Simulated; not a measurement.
# Cost against accuracy in the optics of BN, part 2 of 2

How far do the settings move the optical read-outs of BN? The cell comes from an older database entry, whose edges can differ from later determinations, mostly by under a per cent.

DFT, PBE, plane-wave PAW, default files, scalar-relativistic, independent-particle optical response without local fields.

So far, electronic dielectric constant ε∞, mean over x, y and z (by symmetry where fewer were run): step 2 (spectrum) 4.23.

The database entry behind the starting cell differs from later determinations by our own check (about 0.3 % short, minor phase), so it need not match the best structure at ambient conditions.

In doubt: masses and optical values from hybrid runs of this build are listed as unsure, which bears on optical spectra.

### 6. Functional r2SCAN

r2SCAN is a meta-GGA; through the kinetic-energy density it tends to open gaps somewhat over a GGA.

This step: DFT, r2SCAN, plane-wave PAW, default files, scalar-relativistic, independent-particle optical response without local fields.

input.yaml

```yaml
crystal:
  lattice:
    - [2.49824, 0.0, 0.0]
    - [-1.24912, 2.1635393048, 0.0]
    - [0.0, 0.0, 6.6357]
  atoms:
    - { symbol: "N", position: [0.6666666667, 0.3333333333, 0.25] }
    - { symbol: "N", position: [0.3333333333, 0.6666666667, 0.75] }
    - { symbol: B, position: [0.6666666667, 0.3333333333, 0.75] }
    - { symbol: B, position: [0.3333333333, 0.6666666667, 0.25] }
kpoints:
  mp_grid: { grid: [10, 10, 4] }
scf:
  occupations: { method: fixed }
hamiltonian:
  xc: r2scan
  pseudopotentials: { kind: paw }
output:
  optics:
    e_range: [0, 20]
    de: 0.05
    sigma: 0.1
    nscf_kmesh: { grid: [12, 12, 4] }
    bands: { spectra_wanted_up_to: 20 }
```

Started as:

```
> dft run input.yaml --threads 4 --pin off --max-ram 8192MiB --backend cpu --events-out ev --progress --plain --runs-dir out
```

Numbers of over 12 decimals in the logs are rounded to 6 here.

The log of the run:

```text
[...]
Crystal: 4 atoms, lattice volume = 35.866 Å³
Basis set: ecut = 500 eV, 883 PW (Γ), exchange–correlation on 80×80×200 points (64 copies of the dense FFT grid, shifted against one another)
Bands: 12, of which v1, the nominal top of the filled ones, is band 8 counted from 1 (7 counted from 0)
[...]
k-points: 42 of 400
[...]
SCF 1 converged in 9 iterations: F = -1088.245203 eV  dr2 = 7.53e-13
[...]
SCF converged after 9 iterations
Free energy (F): -1088.245203 eV
[...]
Fermi energy:    4.567998 eV
[...]
(head of the table of spectra)
# eps_inf(xx yy zz) = 4.389769 4.389769 2.899052
# eps_inf_bands = all
# eps_inf_summed_bands(xx yy zz) = 4.359573 4.359573 2.831238
# eps_inf_completed(xx yy zz) = 4.389769 4.389769 2.899052
# k_sum = mesh_cells
# eps2_relative_error = 0.0009
# eps_inf_relative_error = 0.0039
# f_sum_n_eff(xx yy zz) = 13.619263 13.619263 11.453905 of n_electrons = 16.000000
# f_sum_n_eff_momentum_only(xx yy zz) = 13.027715 13.027715 11.595731
# n_bands = 27
# n_bands_set_by = photon_energy
# valid_up_to_ev = 30.091542
# evaluated_top_ev = 53.250000
# all_electron_strengths = true
# band_completion = completed
# lanczos_steps = 7
# wanted_up_to_ev = 20.000000
# change_inside_cells = 0.0011 (estimated)
```

The job ended after 12 s (4 threads of Intel Xeon Platinum 8488C (Sapphire Rapids), shared host; peak memory 0.86 GiB).

Numbers from this step:

```
electronic dielectric constant ε∞, mean over x, y and z (by symmetry where fewer were run) : 3.893
absorption onset, first axis (α over 10⁴ cm⁻¹, or the direct gap if that lies higher)      : 5.286 eV
main peak of Im epsilon, first axis                                                        : 6.271 eV
least direct gap on the mesh                                                               : 5.286 eV
spectra valid up to                                                                        : 30.09 eV
electrons in the f-sum                                                                     : 13.62
```

The Im ε, E ∥ x or y has structure finer than the step of the table below, so its rows give means over 1 eV, whole bins alone (the curve runs from 0 to 20 eV). Peaks (eV: height): base run 5.7: 15.4, 14.2: 10.0; functional r2SCAN 6.2: 14.4, 15.0: 9.48.

The runs together, line E ∥ x or y. Table of Im ε, E ∥ x or y by photon energy; means over each step:

```csv
photon energy (eV),base run,functional r2SCAN
4,0.00117,0
5,6.19,1.04
6,10.0,9.47
7,3.06,5.91
8,1.46,2.21
9,0.851,1.18
10,0.594,0.746
11,0.665,0.590
12,0.686,0.744
13,3.95,0.703
14,8.44,4.90
15,5.27,7.85
16,3.45,4.75
17,2.79,3.21
18,2.18,2.63
19,1.65,2.08
```

ε∞ goes from 4.23 to 3.89, the least direct gap goes from 4.66 to 5.29 eV, the onset goes from 4.66 to 5.29 eV and the main peak goes from 5.71 to 6.27 eV, at 1.3 times the base run's time.

### 7. Static response with local fields, r2SCAN

A static field by perturbation theory: the induced potential is included, and the Born charges come with it.

This step: DFT, r2SCAN, plane-wave PAW, default files, scalar-relativistic, static field response by perturbation theory with local fields.

Edit input.yaml of step 6 so:

```diff
@@ -17,8 +17,2 @@
   pseudopotentials: { kind: paw }
-output:
-  optics:
-    e_range: [0, 20]
-    de: 0.05
-    sigma: 0.1
-    nscf_kmesh: { grid: [12, 12, 4] }
-    bands: { spectra_wanted_up_to: 20 }
+dielectric: {}
```

The log of the run:

```text
[...]
Crystal: 4 atoms, lattice volume = 35.866 Å³
Basis set: ecut = 500 eV, 883 PW (Γ), exchange–correlation on 80×80×200 points (64 copies of the dense FFT grid, shifted against one another)
Bands: 12, of which v1, the nominal top of the filled ones, is band 8 counted from 1 (7 counted from 0)
[...]
k-points: 117 of 400 (irreducible under 2 space group operations, time reversal used)
[...]
SCF 1 converged in 9 iterations: F = -1088.245203 eV  dr2 = 4.89e-13
[...]
DFPT response loops at Γ: preconditioner auto → Resta (q_TF=auto, 2.385 Å⁻¹)  ε∞=3.5 (no band partly filled); β = 1.00, the filter's whole step (`scf.mixing.beta` (0.50) is not read by the response loops at its default; to damp them type it under 1.00, their step now; it binds the ground state too); Broyden in place of MSR1
[...]
Bands: 9, of which v1, the nominal top of the filled ones, is band 8 counted from 1 (7 counted from 0)
k-points: 60 of 400 (irreducible under 8 space group operations)
[...]
SCF 1 converged in 3 iterations: F = -1088.242728 eV  dr2 = 4.33e-8
[...]
SCF converged after 9 iterations
Free energy (F): -1088.245203 eV
[...]
Fermi energy:    4.567998 eV
[...]
ε∞ (high-frequency dielectric tensor):
[...]
solved inside a basis spanned on kpoints, on 10×10×4 k-points, its susceptibility summed on 14×14×4: ε∞ is read to err by 1.3e-2, Z* by 1.1e-2 e (field_mesh: kpoints solves on kpoints); Z* is corrected for what the basis lacks
```

It took 15 s on 4 threads; peak memory 0.87 GiB.

This step gave:

```
electronic dielectric constant ε∞, mean over x, y and z (by symmetry where fewer were run) : 3.818
```

ε∞ with local fields:

```
4.41 0.00 0.00
0.00 4.41 0.00
0.00 0.00 2.64
```

Diagonal elements. Born, by row:

```csv
atom,Z*xx (e),Z*yy (e),Z*zz (e)
N1,-2.717,-2.717,-0.781
N2,-2.717,-2.717,-0.781
B3,2.717,2.717,0.781
B4,2.717,2.717,0.781
```

The principal values of the ε∞ with local fields are 2.64, 4.41 and 4.41.

### 8. The ladder

Missteps, static runs and runs along another axis are left out of this table.

Times are for 4 threads of Intel Xeon Platinum 8488C (Sapphire Rapids), shared host. The runs compared:

```csv
no.,run,"electronic dielectric constant ε∞, mean over x, y and z (by symmetry where fewer were run)",least direct gap on the mesh (eV),time,memory (GiB)
1,spectrum,4.231,4.664,9 s,0.73
2,"base functional on a coarse mesh, 8×8×3 (k not converged)",4.171,4.694,0.78 s,0.39
3,hybrid HSE06 (k not converged),3.503,6.087,67 s,0.74
4,functional LDA,4.366,4.523,9.1 s,0.73
5,functional r2SCAN,3.893,5.286,12 s,0.86
```

### 9. Results

```json
{
 "electronic dielectric constant ε∞, mean over x, y and z (by symmetry where fewer were run) (independent particles)": "4.23",
 "absorption onset, first axis (α over 10⁴ cm⁻¹, or the direct gap if that lies higher)": "4.66 eV",
 "main peak of Im epsilon, first axis": "5.71 eV",
 "electronic dielectric constant ε∞, mean over x, y and z (by symmetry where fewer were run) (static response with local fields, r2SCAN)": "3.82"
}
```

In words: ε∞ moves most in “hybrid HSE06, against base functional on a coarse mesh, 8×8×3” (-16 %), “functional r2SCAN” (-8 %) and “functional LDA” (+3 %). Lines 0.1 eV wide carry a tail of absorption under the direct gap, past the threshold already at 4.53 eV. Across the runs of step 8 the electronic dielectric constant ε∞, mean over x, y and z (by symmetry where fewer were run) runs from 3.50 (hybrid HSE06 (k not converged)) to 4.37 (functional LDA), while the wall time spans a factor of 86. In the base spectrum excitons and phonon-assisted transitions are missing, and so are local fields; PBE gaps are as a rule too small, which pulls the onset down and ε∞ up. In the base run ε includes the program's bounded estimate of what the bands above those summed add.

[Logs are printed without paths, hosts, clocks, repeated set-up lines and the standing remarks that a program may print on its own settings, such as how far it seeks lower states.]

[Hosts, paths, dates, database ids (printed as entryN), source tags and the programs' standing remarks are cut or masked in the printed files.]
